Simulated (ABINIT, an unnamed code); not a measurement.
**A GW run on MgH2O2 (C2) in ABINIT, with inputs changed**

Aim: change inputs of a GW run on MgH2O2 (C2) and see what moves.

Method: LDA and many-body steps on it, plane waves, in ABINIT 10.8.3.

This is a report of a sequence of runs, with most program output left out.

### Step 1. Starting point

It takes space group C2 (No. 5, monoclinic). Conventional cell: a = 5.515 Å, b = 3.170 Å, c = 4.890 Å, α = 90.00°, β = 94.95°, γ = 90.00°. Nearest to Mg lie 6 O at 2.10 to 2.13 Å. H has 1 O at 0.97 Å nearest. Nearest to O lie 1 H at 0.97 Å and 3 Mg at 2.10 to 2.13 Å. Farther neighbours and most contacts between anions are not listed.

The cell and positions are those that the Materials Project relaxed with its own functionals (PBE, PBE+U or r2SCAN), kept fixed.

### Step 2. Screening, 4×4×2 mesh, 63 bands, screening to 141.5 eV

This step: ABINIT 10.8.3; RPA screening on LDA, plane waves, norm-conserving pseudopotentials.

The RPA dielectric matrix is built and inverted for each q.

Input file run.abi:

```
acell 3*1.0 Angstrom
rprim 
  2.757685000000 -1.585117000000 0.000000000000
  2.757685000000 1.585117000000 0.000000000000
  -0.421957000000 0.000000000000 4.872083000000
ntypat 3
znucl 12 1 8
natom 5
typat 1 2 2 3 3
xred 
  0.969525000000 0.030475000000 -0.000000000000
  0.192992000000 0.412424000000 0.592471000000
  0.587576000000 0.807008000000 0.407529000000
  0.283862000000 0.341340000000 0.784642000000
  0.658660000000 0.716138000000 0.215358000000
pp_dirpath "pseudos"
pseudos "Mg.upf, H.upf, O.upf"
ecut 38
ngkpt 4 4 2
nshiftk 1
shiftk 0 0 0
kptopt 1
chksymbreak 0
istwfk *1
occopt 1
irdwfk 1
optdriver 3
nband 63
ecuteps 5.2
inclvkb 2
awtr 1
symchi 1
indata_prefix "in"
outdata_prefix "out"
tmpdata_prefix "tmp"
```

The run is started by

```
> OMP_NUM_THREADS=1 mpirun -n 4 abinit run.abi > log
```

Run time: 19 s. Hardware: 4 MPI ranks of Arm Neoverse V2, shared host; peak memory 0.85 GiB.

This step gave:

```
ε∞ with local fields, on this mesh, along the program's q direction : 2.600
the same without local fields                                       : 2.819
plasma frequency                                                    : 27.87 eV
plane waves in the screening matrix                                 : 157
```

Local fields lower ε∞ by 8 %. On a Γ-centred mesh this coarse the value itself is usually too large, while a short band sum pulls it down.

### Step 3. Base

The self-energy is evaluated for the states that the input lists, and the levels follow from it, in one-shot runs by the linearised quasiparticle equation.

This step: G0W0 on LDA, plane waves, norm-conserving pseudopotentials.

Edit run.abi of step 2 so:

```diff
@@ -26,8 +26,15 @@
 irdwfk 1
-optdriver 3
+optdriver 4
 nband 63
+gwcalctyp 0
+ecutsigx 38
+symsigma 1
+nkptgw 1
+kptgw 
+  0.0000000000 0.0000000000 0.0000000000
+bdgw 
+  11 14
 ecuteps 5.2
-inclvkb 2
-awtr 1
-symchi 1
+irdscr 1
+ppmodel 1
 indata_prefix "in"
```

It took 3.1 s on 4 MPI ranks; peak memory 0.58 GiB; 12 s of CPU time.

This step gave:

| Quantity | Value |
| --- | --- |
| G0W0 gap on the points computed | 6.881 eV |
| starting gap on the mesh | 3.968 eV |
| k of the valence top | 0, 0, 0 |
| k of the conduction bottom | 0, 0, 0 |
| Z at the valence top | 0.805 |
| Z at the conduction bottom | 0.862 |
| least direct G0W0 gap on the computed points | 6.881 eV |

The gap on the mesh goes from 3.97 eV to 6.88 eV, a correction of +2.91 eV.

### Step 4. No symmetry in the self-energy

Edit run.abi of step 3 so:

```diff
@@ -30,3 +30,3 @@
 ecutsigx 38
-symsigma 1
+symsigma 0
 nkptgw 1
```

Run time: 4.5 s. Hardware: 4 MPI ranks; peak memory 0.58 GiB; 18 s of CPU time.

This step gave:

```
G0W0 gap on the points computed              : 6.881 eV
starting gap on the mesh                     : 3.968 eV
k of the valence top                         : 0, 0, 0
k of the conduction bottom                   : 0, 0, 0
Z at the valence top                         : 0.805
Z at the conduction bottom                   : 0.862
least direct G0W0 gap on the computed points : 6.881 eV
```

Against G0W0 in ABINIT (4×4×2 mesh, 63 bands, screening to 141.5 eV, Godby-Needs plasmon pole), the gap moves by +0.000 eV.

### Step 5. Screening cutoff above the file's

Edit run.abi of step 4 so:

```diff
@@ -30,3 +30,3 @@
 ecutsigx 38
-symsigma 0
+symsigma 1
 nkptgw 1
@@ -36,3 +36,3 @@
   11 14
-ecuteps 5.2
+ecuteps 20.8
 irdscr 1
```

The job ended after 3.2 s (4 MPI ranks; peak memory 0.66 GiB).

The run ended normally, though the input holds a fault or crude settings.

The fault put into this input: screening cutoff above the file's. It printed a gap of 6.88 eV, the value of the sound run: the program fell back on what its files hold, so an unchanged gap is no proof of convergence.

### Step 6. Side by side

Times are wall times on 4 MPI ranks of Arm Neoverse V2, shared host, good to a factor of about two. A run's time includes the screening step that it read.

```
                           run   mesh  bands  screening cutoff (eV)  DFT gap (eV)  gap on the mesh (eV)  direct (eV)  ε∞ used  time
                          base  4×4×2     63                  141.5         3.968                 6.881        6.881     2.60  22 s
no symmetry in the self-energy  4×4×2     63                  141.5         3.968                 6.881        6.881     2.60  23 s
```

### Step 7. What came out

```yaml
base: 6.881 eV
no_symmetry_in_the_self_energy: 6.881 eV
known_limits: not at the basis limit; coarse k mesh
```

In words: No symmetry in the self-energy: no change against base (keys changed: symsigma). Bands and cutoff are finite, so the gap is not at the basis limit. The miss can reach some tenths of an eV and take either sign; the mesh is an error of its own. In the G0W0 runs levels were corrected at 1 k point alone, so a gap called «on the mesh» is the least over those, and an edge elsewhere would be missed. The 4×4×2 mesh is coarse for this cell, which bears on the long-range parts of exchange and screening.

[Paths, hosts, dates, memory and timing lines, banners, echoed tables and standing remarks are left out of the program output.]

[Logs are printed without paths, hosts, clocks, repeated set-up lines and the standing remarks that a program may print on its own settings, such as how far it seeks lower states.]

[Runs of the session that timed out or met a known fault of the program may be left out.]

[Hosts, paths, dates, database ids (printed as entryN), source tags and the programs' standing remarks are cut or masked in the printed files.]

[G0W0 gaps are taken among the corrected bands and points alone; a level outside them can change the order at an edge.]

[Where the unnamed code stands beside ABINIT at settings called matched, ABINIT's density can come from a denser mesh and the files from another edition; pairs whose starting gaps differed by over 0.03 eV were left out, so agreement reads better than it is.]
